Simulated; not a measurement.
# The substitutional impurity Cr_Ga in GaN (F-43m) at charge +1, part 2 of 2

Wanted: the geometry of Cr_Ga at charge +1 in GaN (F-43m), and the states that it brings. We take a cell of 54 host atoms with 1 Ga taken out and 1 Cr put in.

Plane-wave PAW DFT, r2SCAN; relaxation and single points of a defect supercell at fixed charge in a uniform background.

So far: The structure; Geometry, r2SCAN.

### Step 2. Geometry, r2SCAN (continued)

Level of this step: plane-wave PAW DFT, r2SCAN; relaxation of all atoms of a defect supercell at fixed charge in a uniform background; PAW set soft_1.

The steps of the relaxation:

| step | energy less that of the first step (eV) | largest force component (eV/Å) |
| --- | --- | --- |
| 1 | 0.0000 | 1.9044 |
| 2 | -1.2294 | 1.0564 |
| 3 | -1.7384 | 0.0626 |
| 4 | -1.7391 | 0.0186 |

The atoms that moved most (Å, from the sites as typed, ahead of the random displacement, the mean shift of all atoms taken out):

```
atom      dx      dy      dz  length
 N18  -0.050   0.046   0.046   0.082
 N34   0.046   0.046  -0.049   0.082
 N30   0.046  -0.049   0.046   0.082
 N36  -0.047  -0.047  -0.047   0.081
Ga17  -0.021  -0.008  -0.008   0.024
Ga33  -0.008  -0.008  -0.020   0.023
Ga31   0.009   0.009  -0.020   0.023
Ga29  -0.008  -0.020  -0.008   0.023
```

The largest force component ends at 0.0186 eV/Å, within the tolerance of 0.02 eV/Å. The energy fell by 1.74 eV, counted from the randomly displaced start.

Neighbours of Cr35 at the end:

```
atom  distance (Å)
 N36         1.864
 N18         1.866
 N30         1.867
 N34         1.867
Ga31         3.191
Ga23         3.191
Ga53         3.191
Ga13         3.191
Ga21         3.192
 Ga5         3.192
Ga25         3.192
Ga47         3.192
Ga51         3.192
Ga17         3.194
Ga29         3.194
Ga33         3.194
```

### Step 3. Single point

This run also reports how far each state near the gap is spread.

Contents of qp1.point/input.yaml:

```yaml
crystal:
  checkpoint: "../qp1.relax_smeared.run"
  host: checkpoint
total_charge: 1
basis:
  ecutwfc: 500
  xc_grid: 2
hamiltonian:
  xc: r2scan
  pseudopotentials: { kind: paw, paw: { folder: soft_1 } }
kpoints:
  mp_grid: { grid: [2, 2, 2], shift: [0.5, 0.5, 0.5] }
scf:
  occupations: { method: fermi_dirac, width: 0.01 }
  max_iter: 100
output:
  forces: true
  eigenvalues: true
  charged_corrections:
    epsilon: 6.0
    static_epsilon: 10.56
    defect_position: [0.333333, 0.666667, 0.666667]
  eigenstates: { localisation: true }
  populations: true
checkpoint:
  read: "../qp1.relax_smeared.run"
  write: "../qp1.point.run"
  compress: false
  write_wavefunctions: false
  write_every: 100000
```

Launch:

```sh
dft run input.yaml --threads 4 --pin off --max-ram 15073MiB --backend cpu --events-out ev --progress --plain --runs-dir out
```

Numbers of over 12 decimals in the logs are rounded to 6 here.

Output:

```text
[...]
crystal.checkpoint: the structure is that of <dir>, a `relax` run, at its step 4: its result, under r2scan at a charge of 1 e; 54 atoms read, 0 with a starting moment; crystal.structure_sha256 for this input is
[...]
Crystal: 54 atoms, lattice volume = 614.353 Å³
Basis set: ecut = 500 eV, 15593 PW (Γ), exchange–correlation on 144×144×144 points (8 copies of the dense FFT grid, shifted against one another)
Bands: 297, of which v1, the nominal top of the filled ones, is band 243 counted from 1 (242 counted from 0)
Symmetry: 1 space group operations
[...]
k-points: 4 of 8 (time reversal used)
[...]
Stability of the state it starts from, as read at its close in the unpolarized treatment: not read negative (Ritz values of 1 − χ₀K, real part plus size of imaginary part, from 1.0 to 1.3, by its mixing steps under no symmetry)
[...]
SCF iter   1: F=—  HF=-112363.286403 eV  |F-HF|=—  |Δ(HF+E_count)|=         —  Δρ=1.13e-6  dr2=4.71e-9  dr2_τ=2.13e-10  ethr=3.06e-12  ⟨swp⟩=3.0  Hψ=2934  notcnv=0
[...]
SCF iter   2: F=-112363.286403 eV  HF=-112363.286403 eV  |F-HF|=1.22e-9  |Δ(HF+E_count)|=   3.91e-9  Δρ=1.46e-6  dr2=5.22e-9  dr2_τ=4.38e-10  ethr=1.00e-12  ⟨swp⟩=2.0  Hψ=2177  notcnv=0
SCF 1 converged in 2 iterations: F = -112363.286403 eV  dr2 = 5.22e-9
[...]
SCF converged after 2 iterations
Free energy (F): -112363.286403 eV
[...]
Internal energy: -112363.276807 eV  (E = F + TS)
E sigma→0 (E₀):  -112363.281605 eV
Entropy (-TS):   -0.009596 eV (-0.178 meV/atom)
Fermi energy:    11.047918 eV
[...]
--- Forces (eV/Å), atoms counted from 1 ---
  atom   1  Ga     0.00002554    -0.00101080    -0.00013535
  atom   2  N     -0.00297679     0.00037328     0.00191614
  [... 15 atoms left out ...]
  atom  18  N      0.00610007    -0.00738977    -0.00904461
  [... 2 atoms left out ...]
  atom  21  Ga     0.00038299    -0.00469300     0.00210747
  [... 8 atoms left out ...]
  atom  30  N     -0.00056125    -0.00204977    -0.00271776
  [... 2 atoms left out ...]
  atom  33  Ga     0.00453387     0.00244422     0.00859306
  atom  34  N     -0.00332197     0.00117859    -0.00212256
  atom  35  Cr     0.00423069     0.01605929     0.01865652
  atom  36  N     -0.00644655    -0.01249056    -0.01066138
  [... 10 atoms left out ...]
  atom  47  Ga    -0.00424592     0.00358640    -0.00055675
  [... 3 atoms left out ...]
  atom  51  Ga     0.00060060    -0.00496586     0.00234851
  [... 1 atom left out ...]
  atom  53  Ga    -0.00201486     0.00568000     0.00616029
  [... 1 atom left out ...]
  max |Σ_I F_I| component: 7.38e-3 eV/Å
--- Charged-cell corrections in eV (Makov–Payne, q = +1.000 e, ε = 6.000 of the electrons, 10.560 with the ions) ---
[...]
E_corr1          = +0.407697  (monopole, q²α_M/2εL)
  F Makov-Payne    = n/a  (the rows are of the electrons' constant alone; dft place-levels tells what screens the charge)
[...]
--- Band table (eV) ---
[...]
[... further k-points left out ...]
--- Löwdin populations: 54 sites ---
  site symbol       q [e]
     0     Ga     12.1496
     1      N      5.7974
  [... 15 atoms left out ...]
    17      N      5.7184
  [... 2 atoms left out ...]
    20     Ga     12.1673
  [... 8 atoms left out ...]
    29      N      5.7188
  [... 2 atoms left out ...]
    32     Ga     12.1651
    33      N      5.7188
    34     Cr     12.9112
    35      N      5.7195
  [... 10 atoms left out ...]
    46     Ga     12.1673
  [... 3 atoms left out ...]
    50     Ga     12.1673
  [... 1 atom left out ...]
    52     Ga     12.1664
  [... 1 atom left out ...]
  spilling = 0.001688 (of n_electrons = 486.000000)
```

Elapsed: 53 s, on 4 threads of Arm Neoverse V1, shared host; peak memory 4.3 GiB; 3.4 min of CPU time.

States next to the filling edge at the first k-point, on the run's own zero (eigenstates.tsv). The participation number counts the atoms that a state is spread over, of 54; bands count from 0.

```
spin  band  energy (eV)  occupation  participation  largest share on  share
both   238        8.877        2.00           33.8               N38   0.05
both   239        8.877        2.00           33.8               N38   0.05
both   240        9.334        2.00           29.1                N2   0.06
both   241        9.334        2.00           29.1               N44   0.06
both   242       11.045        1.14            2.0              Cr35   0.69
both   243       11.045        1.13            2.0              Cr35   0.69
both   244       12.167        0.00           15.7              Cr35   0.23
both   245       12.676        0.00            7.2              Cr35   0.35
both   246       12.685        0.00            2.9              Cr35   0.57
both   247       12.686        0.00            2.9              Cr35   0.57
both   248       14.140        0.00           53.3               N36   0.03
```

Löwdin populations of the atoms near the centre, and their excess over far atoms of the same element, which can also hold differences between inequivalent host sites (the log counts sites from 0):

```csv
atom,distance from the centre (Å),electrons,excess
Cr35,0.01,12.911,-
N34,1.86,5.719,-0.074
N30,1.86,5.719,-0.074
N36,1.87,5.719,-0.074
N18,1.87,5.718,-0.075
Ga51,3.18,12.167,0.017
Ga47,3.18,12.167,0.017
Ga33,3.19,12.165,0.015
```

From the caveats of place-levels on the r2SCAN run of this state at a 2×2×2 shifted mesh, each cut to its opening words:

- charge +1: it parts from the run at its places by a charge that spreads by about 1.5 Å along one vector (1.3 Å or more is wide), by its potential at epsilon 6, taken for [...]
- charge +1: its alignment with the host at atomic sites is doubtful: the mean over the far sites moves by -0.1423 eV from their farther parts to their nearer, more than [...]

### Step 4. What came out

- charge: +1
- total moment: none, the run has no spin polarisation
- energy over the lowest state of this charge, uncorrected: 1.50 eV
- energy gained in the first finished relaxation of this state as set up: 1.74 eV, from the randomly displaced start
- largest displacement from the ideal sites: 0.08 Å
- neighbours of Cr35: N 1.86, N 1.87, N 1.87, N 1.87, Ga 3.19, Ga 3.19, Ga 3.19, Ga 3.19, Ga 3.19, Ga 3.19, Ga 3.19, Ga 3.19, Ga 3.19, Ga 3.19 Å
- correction by place-levels, image charge and alignment (r2SCAN): 0.24 eV
- move of Cr35 off its site: 0.00 Å
- states at the filling edge: filled in part

At charge +1 the cell relaxes by 1.74 eV from its start (a figure that depends in part on that start) in its first finished relaxation; after the last one (r2SCAN) atoms stand up to 0.08 Å from the ideal sites. place-levels (r2SCAN) holds charge +1 at 2 μB (lowest) and 0 μB (1.49 eV over the lowest), and puts (+1/0) at 1.85 eV above the valence top, with a gap of 2.17 eV. Another run of this charge, with another spin or start, lies 1.50 eV lower under r2SCAN at a 2×2×2 shifted mesh, so this is not the ground state. The energy fell by 1.739 eV from the randomly displaced start; against the sites as typed, N18 ends farthest off, by 0.08 Å, once the mean shift is taken out. Under r2SCAN at a 2×2×2 shifted mesh, some levels at the filling edge are filled in part, under a smearing of 0.01 eV. Fixed occupations did not converge here, and a width of 0.01 eV did. What this leaves open: r2SCAN makes the gap too small and tends to spread out bound carriers.

[Logs are printed without paths, hosts, clocks, repeated set-up lines and the standing remarks that a program may print on its own settings, such as how far it seeks lower states.]

[Hosts, paths, dates, database ids (printed as entryN), source tags and the programs' standing remarks are cut or masked in the printed files.]

[A defect's name tells the site on which it was built; relaxed atoms can leave that site.]

[For some hosts the program warned that the k-mesh of the response run may be too coarse for force constants and the static dielectric constant; such warnings are not shown here.]
